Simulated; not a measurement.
# Li2O (Fm-3m): H_O, q = 0

One charge state (0) of a hydrogen on a lattice site in Li2O (Fm-3m), run in a cell of 81 host atoms with 1 O taken out and 1 H put in.

Calculated with an electronic-structure code; plane-wave PAW DFT, PBEsol and r2SCAN; relaxation and single points of a defect supercell.

This is a report of a sequence of runs, with most program output left out.

## Step 1: Starting point

The cell holds 81 atoms: 54 Li, 26 O and 1 H. Cell: a = 9.712 Å, b = 9.712 Å, c = 9.712 Å, α = 60.0°, β = 60.0°, γ = 60.0°. It derives from Li2O (space group Fm-3m). Nearest the centre at fractional (0.667, 0.333, 0.667): H72 at 0.00 Å, Li62 at 1.98 Å, Li44 at 1.98 Å, Li58 at 1.98 Å, Li40 at 1.98 Å, Li31 at 1.98 Å, Li68 at 1.98 Å, Li34 at 1.98 Å.

Screening for the image-charge correction: ε∞ = 2.94, ε0 = 7.44, from a response run on this crystal (DFPT, PBEsol) at that run's own cell.

The cell's shortest repeat is 9.7 Å.

The total moment is held at 1 μB.

## Step 2: Relaxation, PBEsol

Each atom starts 0.05 Å or so off its site in a random direction: a symmetric start keeps its symmetry, and would miss off-centre moves and Jahn–Teller distortions. Forces are taken at one point at (¼, ¼, ¼). The electron count is odd, so at least one spin is unpaired; this run locks the moment at 1 μB.

q0_M1.relax/input.yaml

```yaml
crystal:
  lattice:
    - [0.0, 6.86718926, 6.86718926]
    - [6.86718926, 0.0, 6.86718926]
    - [6.86718926, 6.86718926, 0.0]
  atoms:
    - { symbol: Li, position: [0.25, 0.25, 0.25] }
    - { symbol: Li, position: [0.08333333, 0.08333333, 0.08333333] }
    - { symbol: O, position: [0.0, 0.0, 0.0] }
    - { symbol: Li, position: [0.25, 0.25, 0.58333333] }
    - { symbol: Li, position: [0.08333333, 0.08333333, 0.41666667] }
    - { symbol: O, position: [0.0, 0.0, 0.33333333] }
    - { symbol: Li, position: [0.25, 0.25, 0.91666667] }
    - { symbol: Li, position: [0.08333333, 0.08333333, 0.75] }
    - { symbol: O, position: [0.0, 0.0, 0.66666667] }
    - { symbol: Li, position: [0.25, 0.58333333, 0.25] }
    - { symbol: Li, position: [0.08333333, 0.41666667, 0.08333333] }
    - { symbol: O, position: [0.0, 0.33333333, 0.0] }
    - { symbol: Li, position: [0.25, 0.58333333, 0.58333333] }
    - { symbol: Li, position: [0.08333333, 0.41666667, 0.41666667] }
    - { symbol: O, position: [0.0, 0.33333333, 0.33333333] }
    - { symbol: Li, position: [0.25, 0.58333333, 0.91666667] }
    - { symbol: Li, position: [0.08333333, 0.41666667, 0.75] }
    - { symbol: O, position: [0.0, 0.33333333, 0.66666667] }
    - { symbol: Li, position: [0.25, 0.91666667, 0.25] }
    - { symbol: Li, position: [0.08333333, 0.75, 0.08333333] }
    - { symbol: O, position: [0.0, 0.66666667, 0.0] }
    - { symbol: Li, position: [0.25, 0.91666667, 0.58333333] }
    - { symbol: Li, position: [0.08333333, 0.75, 0.41666667] }
    - { symbol: O, position: [0.0, 0.66666667, 0.33333333] }
    - { symbol: Li, position: [0.25, 0.91666667, 0.91666667] }
    - { symbol: Li, position: [0.08333333, 0.75, 0.75] }
    - { symbol: O, position: [0.0, 0.66666667, 0.66666667] }
    - { symbol: Li, position: [0.58333333, 0.25, 0.25] }
    - { symbol: Li, position: [0.41666667, 0.08333333, 0.08333333] }
    - { symbol: O, position: [0.33333333, 0.0, 0.0] }
    - { symbol: Li, position: [0.58333333, 0.25, 0.58333333] }
    - { symbol: Li, position: [0.41666667, 0.08333333, 0.41666667] }
    - { symbol: O, position: [0.33333333, 0.0, 0.33333333] }
    - { symbol: Li, position: [0.58333333, 0.25, 0.91666667] }
    - { symbol: Li, position: [0.41666667, 0.08333333, 0.75] }
    - { symbol: O, position: [0.33333333, 0.0, 0.66666667] }
    - { symbol: Li, position: [0.58333333, 0.58333333, 0.25] }
    - { symbol: Li, position: [0.41666667, 0.41666667, 0.08333333] }
    - { symbol: O, position: [0.33333333, 0.33333333, 0.0] }
    - { symbol: Li, position: [0.58333333, 0.58333333, 0.58333333] }
    - { symbol: Li, position: [0.41666667, 0.41666667, 0.41666667] }
    - { symbol: O, position: [0.33333333, 0.33333333, 0.33333333] }
    - { symbol: Li, position: [0.58333333, 0.58333333, 0.91666667] }
    - { symbol: Li, position: [0.41666667, 0.41666667, 0.75] }
    - { symbol: O, position: [0.33333333, 0.33333333, 0.66666667] }
    - { symbol: Li, position: [0.58333333, 0.91666667, 0.25] }
    - { symbol: Li, position: [0.41666667, 0.75, 0.08333333] }
    - { symbol: O, position: [0.33333333, 0.66666667, 0.0] }
    - { symbol: Li, position: [0.58333333, 0.91666667, 0.58333333] }
    - { symbol: Li, position: [0.41666667, 0.75, 0.41666667] }
    - { symbol: O, position: [0.33333333, 0.66666667, 0.33333333] }
    - { symbol: Li, position: [0.58333333, 0.91666667, 0.91666667] }
    - { symbol: Li, position: [0.41666667, 0.75, 0.75] }
    - { symbol: O, position: [0.33333333, 0.66666667, 0.66666667] }
    - { symbol: Li, position: [0.91666667, 0.25, 0.25] }
    - { symbol: Li, position: [0.75, 0.08333333, 0.08333333] }
    - { symbol: O, position: [0.66666667, 0.0, 0.0] }
    - { symbol: Li, position: [0.91666667, 0.25, 0.58333333] }
    - { symbol: Li, position: [0.75, 0.08333333, 0.41666667] }
    - { symbol: O, position: [0.66666667, 0.0, 0.33333333] }
    - { symbol: Li, position: [0.91666667, 0.25, 0.91666667] }
    - { symbol: Li, position: [0.75, 0.08333333, 0.75] }
    - { symbol: O, position: [0.66666667, 0.0, 0.66666667] }
    - { symbol: Li, position: [0.91666667, 0.58333333, 0.25] }
    - { symbol: Li, position: [0.75, 0.41666667, 0.08333333] }
    - { symbol: O, position: [0.66666667, 0.33333333, 0.0] }
    - { symbol: Li, position: [0.91666667, 0.58333333, 0.58333333] }
    - { symbol: Li, position: [0.75, 0.41666667, 0.41666667] }
    - { symbol: O, position: [0.66666667, 0.33333333, 0.33333333] }
    - { symbol: Li, position: [0.91666667, 0.58333333, 0.91666667] }
    - { symbol: Li, position: [0.75, 0.41666667, 0.75] }
    - { symbol: H, position: [0.66666667, 0.33333333, 0.66666667] }
    - { symbol: Li, position: [0.91666667, 0.91666667, 0.25] }
    - { symbol: Li, position: [0.75, 0.75, 0.08333333] }
    - { symbol: O, position: [0.66666667, 0.66666667, 0.0] }
    - { symbol: Li, position: [0.91666667, 0.91666667, 0.58333333] }
    - { symbol: Li, position: [0.75, 0.75, 0.41666667] }
    - { symbol: O, position: [0.66666667, 0.66666667, 0.33333333] }
    - { symbol: Li, position: [0.91666667, 0.91666667, 0.91666667] }
    - { symbol: Li, position: [0.75, 0.75, 0.75] }
    - { symbol: O, position: [0.66666667, 0.66666667, 0.66666667] }
  host:
    repeats: [3, 3, 3]
    atoms:
      - { symbol: Li, position: [0.75, 0.75, 0.75] }
      - { symbol: Li, position: [0.25, 0.25, 0.25] }
      - { symbol: O, position: [0.0, 0.0, 0.0] }
basis:
  ecutwfc: 420
  xc_grid: 2
hamiltonian:
  xc: pbesol
  pseudopotentials: { kind: paw, paw: { folder: soft_1 }, xc_functional: pbe }
kpoints:
  mp_grid: { grid: [1, 1, 1], shift: [0.25, 0.25, 0.25] }
magnetization:
  spin_polarized: true
  initial_magnetization: 1
  spin_locking: { lock_magnetization: hard }
scf:
  occupations: { method: fixed }
  max_iter: 80
output:
  forces: true
  charged_corrections:
    epsilon: 2.94
    static_epsilon: 7.44
    defect_position: [0.666667, 0.333333, 0.666667]
relax:
  f_tol: 0.02
  max_steps: 80
  random_displacement: { amplitude: 0.05, seed: 1300 }
checkpoint:
  write: "../q0_M1.relax.run"
  compress: false
  write_wavefunctions: true
  write_every: 100000
```

Started as:

```console
$ dft run input.yaml --threads 4 --pin off --max-ram 7536MiB --backend cpu --events-out ev --progress --plain --runs-dir out
```

The job ended after 3.3 min (4 threads of Arm Neoverse V1, shared host; peak memory 2 GiB; 13 min of CPU time).

Relaxation path:

```
step  energy less that of the first step (eV)  largest force component (eV/Å)
   1                                   0.0000                          0.8553
   2                                  -0.7006                          0.3605
   3                                  -0.8076                          0.5900
   4                                  -1.0050                          0.1468
   5                                  -1.0170                          0.0398
   6                                  -1.0197                          0.0351
   7                                  -1.0363                          0.1355
   8                                  -1.0814                          0.1623
   9                                  -1.0962                          0.1852
  10                                  -1.1111                          0.0597
  11                                  -1.1098                          0.0951
  12                                  -1.1143                          0.0132
  13                                  -1.1144                          0.0126
```

Relaxation step 11 was tried and not accepted.

The atoms that moved most (Å, from the sites as typed, ahead of the random displacement, the mean shift of all atoms taken out):

```
atom      dx      dy      dz  length
 H72   0.346   0.259   0.275   0.512
Li31  -0.172  -0.155  -0.158   0.280
Li71   0.166   0.150   0.153   0.271
Li62  -0.077  -0.012  -0.076   0.109
Li68  -0.069  -0.069  -0.015   0.098
 O63  -0.054  -0.014  -0.059   0.081
 O69  -0.050  -0.057  -0.015   0.077
Li40   0.052   0.018   0.053   0.076
```

The largest force component ends at 0.0126 eV/Å, within the tolerance of 0.02 eV/Å. The energy fell by 1.11 eV, counted from the randomly displaced start.

Neighbours of H72 at the end:

```
atom  distance (Å)
Li71         1.746
Li40         1.870
Li34         1.880
Li58         1.935
Li44         2.194
Li68         2.308
Li62         2.335
Li31         2.771
```

## Step 3: Single point on the relaxed structure

The relaxed structure is kept and the sampling changed to a 2×2×2 shifted mesh. This run also reports how far each state near the gap is spread, and the spin density at the nuclei.

The sampling is now a 2×2×2 shifted mesh.

q0_M1.point/input.yaml

```yaml
crystal:
  checkpoint: "../q0_M1.relax.run"
  host: checkpoint
basis:
  ecutwfc: 420
  xc_grid: 2
hamiltonian:
  xc: pbesol
  pseudopotentials: { kind: paw, paw: { folder: soft_1 }, xc_functional: pbe }
kpoints:
  mp_grid: { grid: [2, 2, 2], shift: [0.5, 0.5, 0.5] }
magnetization:
  spin_polarized: true
  initial_magnetization: 1
  spin_locking: { lock_magnetization: hard }
scf:
  occupations: { method: fermi_dirac, width: 0.01 }
  max_iter: 80
output:
  forces: true
  eigenvalues: true
  charged_corrections:
    epsilon: 2.94
    static_epsilon: 7.44
    defect_position: [0.666667, 0.333333, 0.666667]
  eigenstates: { localisation: true }
  populations: true
  efg: {}
checkpoint:
  read: "../q0_M1.relax.run"
  write: "../q0_M1.point.run"
  compress: false
  write_wavefunctions: false
  write_every: 100000
```

It took 2.4 min on 4 threads; peak memory 3.3 GiB.

Under PBEsol at a 2×2×2 shifted mesh the largest force component on this structure is 0.05 eV/Å.

From eigenstates.tsv, first k-point; energies on the run's zero. The participation number counts the atoms that a state is spread over, of 81; bands count from 0.

```
spin  band  energy (eV)  occupation  participation  largest share on  share
down   153        2.505        1.00           26.8               O63   0.07
down   154        2.576        1.00           31.5               O33   0.06
down   155        2.579        1.00           30.7               O33   0.06
down   156        2.627        1.00           32.5               O81   0.06
down   157        2.770        1.00           29.8               O45   0.05
down   158        2.771        1.00           29.7               O63   0.05
down   159        8.119        0.00           32.6              Li31   0.09
down   160        8.413        0.00           73.0              Li70   0.02
down   161        8.446        0.00           70.9              Li58   0.03
down   162        8.457        0.00           71.9               H72   0.02
down   163        8.710        0.00           46.0               H72   0.06
  up   154        2.569        1.00           31.8               O33   0.06
  up   155        2.570        1.00           31.3               O33   0.06
  up   156        2.603        1.00           35.5               O81   0.04
  up   157        2.765        1.00           29.8               O45   0.05
  up   158        2.766        1.00           29.8               O63   0.05
  up   159        7.344        1.00           15.8              Li31   0.15
  up   160        8.295        0.00           46.5              Li58   0.05
  up   161        8.305        0.00           44.8               H72   0.05
  up   162        8.383        0.00           71.1              Li70   0.02
  up   163        8.488        0.00           56.8               H72   0.05
  up   164        8.503        0.00           58.3               H72   0.04
```

Under PBEsol at the first k-point of a 2×2×2 shifted mesh, the highest filled state is spin up, spread over 16 of 81 atoms, and the lowest empty one, 0.78 eV above it, is spin down, spread over 33 of 81 atoms.

Löwdin populations of the atoms near the centre, and their excess over far atoms of the same element, which can also hold differences between inequivalent host sites (the log counts sites from 0):

```
atom  distance from the centre (Å)  electrons  excess
 H72                          0.51      1.509       -
Li58                          1.99      2.298   0.014
Li44                          2.02      2.331   0.047
Li34                          2.02      2.300   0.016
Li40                          2.04      2.301   0.018
Li68                          2.06      2.350   0.067
Li62                          2.06      2.356   0.072
Li71                          2.25      2.341   0.057
```

The atoms' spheres hold 0.24 of the 1 μB, none over 0.04 μB.

Isotropic hyperfine couplings from the contact spin densities (Fermi contact term with core polarisation, no dipolar part), the largest:

```
atom  isotope  distance from the centre (Å)  contact spin density (e/Å³)  A (MHz)
Li31      7Li                          2.26                        0.289     74.5
 H72       1H                          0.51                       0.0880     58.3
Li62      7Li                          2.06                        0.139     35.9
Li68      7Li                          2.06                        0.127     32.8
 O63      17O                          3.32                        0.357    -32.1
Li71      7Li                          2.25                        0.124     31.8
 O69      17O                          3.32                        0.347    -31.2
 O45      17O                          3.30                        0.305    -27.4
Li44      7Li                          2.02                       0.0796     20.5
 O81      17O                          3.28                        0.188    -16.9
```

## Step 4: Levels and charges at this geometry, r2SCAN

r2SCAN on the same structure is run to see how far the result rests on the functional, though not on the errors that semilocal functionals share; the sampling changes too, to one point at (¼, ¼, ¼), so differences hold both changes. This run also reports how far each state near the gap is spread, and the spin density at the nuclei.

The sampling is now one point at (¼, ¼, ¼).

q0_M1.r2scan/input.yaml

```yaml
crystal:
  checkpoint: "../q0_M1.relax.run"
  host: checkpoint
basis:
  ecutwfc: 500
  xc_grid: 2
hamiltonian:
  xc: r2scan
  pseudopotentials: { kind: paw, paw: { folder: soft_1 } }
kpoints:
  mp_grid: { grid: [1, 1, 1], shift: [0.25, 0.25, 0.25] }
magnetization:
  spin_polarized: true
  initial_magnetization: 1
  spin_locking: { lock_magnetization: hard }
scf:
  occupations: { method: fermi_dirac, width: 0.01 }
  max_iter: 80
output:
  forces: true
  eigenvalues: true
  charged_corrections:
    epsilon: 2.94
    static_epsilon: 7.44
    defect_position: [0.666667, 0.333333, 0.666667]
  eigenstates: { localisation: true }
  populations: true
  efg: {}
checkpoint:
  write: "../q0_M1.r2scan.run"
  compress: false
  write_wavefunctions: false
  write_every: 100000
```

It took 87 s on 4 threads; peak memory 2.5 GiB.

Under r2SCAN at one point at (¼, ¼, ¼) the largest force component on this structure is 0.17 eV/Å, so it isn't at rest in these settings.

Under r2SCAN at one point at (¼, ¼, ¼), the highest filled state is spin up, spread over 13 of 81 atoms, and the lowest empty one, 1.29 eV above it, is spin down, spread over 32 of 81 atoms.

The largest moments in the atoms' spheres: H72 0.04, Li31 0.04, O63 0.02, O69 0.02, Li62 0.02, O45 0.02 μB.

Contact couplings A = (2/3) μ0 ge μB gN μN ρs / (2S h), for each element's most abundant magnetic isotope:

```
atom  isotope  distance from the centre (Å)  contact spin density (e/Å³)  A (MHz)
Li31      7Li                          2.26                        0.370     95.4
 H72       1H                          0.51                        0.126     83.2
Li62      7Li                          2.06                        0.165     42.6
 O63      17O                          3.32                        0.470    -42.3
 O69      17O                          3.32                        0.453    -40.7
```

From the caveats of place-levels on the PBEsol run of this state at a 2×2×2 shifted mesh, each cut to its opening words:

- charge 0 (1 μB): its alignment with the host at atomic sites is doubtful: the mean over the far sites moves by +0.0862 eV from their farther parts to their nearer, more than [...]
- charge 0 (1 μB): its displacements don't fall off away from the defect: farther atoms stand 0.022 Å off the host's places

## Step 5: What came out

```json
{
 "charge": "0",
 "total moment": "1.00 μB, locked in the input",
 "energy gained in the first finished relaxation of this state as set up": "1.11 eV, from the randomly displaced start",
 "largest displacement from the ideal sites (PBEsol)": "0.51 Å",
 "neighbours of H72 (PBEsol)": "Li 1.75, Li 1.87, Li 1.88, Li 1.94, Li 2.19, Li 2.31, Li 2.34 Å",
 "move of H72 off its site": "0.51 Å",
 "highest filled state at the first k-point (PBEsol, 2×2×2 shifted mesh)": "spin up, spread over 16 of 81 atoms",
 "lowest empty state at the first k-point (PBEsol, 2×2×2 shifted mesh)": "0.78 eV above it, spin down, spread over 33 of 81 atoms",
 "largest contact hyperfine coupling (PBEsol, 2×2×2 shifted mesh)": "75 MHz (7Li, Li31)",
 "highest filled state at the first k-point (r2SCAN, one point at (¼, ¼, ¼))": "spin up, spread over 13 of 81 atoms",
 "lowest empty state at the first k-point (r2SCAN, one point at (¼, ¼, ¼))": "1.29 eV above it, spin down, spread over 32 of 81 atoms"
}
```

What this shows: At charge 0 the cell relaxes by 1.11 eV from its start (a figure that depends in part on that start) in its first finished relaxation; after the last one (PBEsol) atoms stand up to 0.51 Å from the ideal sites; at the first k-point (PBEsol, 2×2×2 shifted mesh) the highest filled state is spread over 16 of 81 atoms and the lowest empty one lies 0.78 eV above it. place-levels (PBEsol) holds charge 0 at 1 μB, and puts (+1/0) at 4.68 eV (no change of the lowest state) and (0/−1) at 3.64 eV (no change of the lowest state) above the valence top, with a gap of 4.88 eV. The energy fell by 1.114 eV from the randomly displaced start; against the sites as typed, H72 ends farthest off, by 0.51 Å, once the mean shift is taken out. What this leaves open (PBEsol results): PBEsol makes the gap too small and tends to spread out bound carriers.

[Logs are printed without paths, hosts, clocks, repeated set-up lines and the standing remarks that a program may print on its own settings, such as how far it seeks lower states.]

[Hosts, paths, dates, database ids (printed as entryN), source tags and the programs' standing remarks are cut or masked in the printed files.]

[A defect's name tells the site on which it was built; relaxed atoms can leave that site.]

[For some hosts the program warned that the k-mesh of the response run may be too coarse for force constants and the static dielectric constant; such warnings are not shown here.]
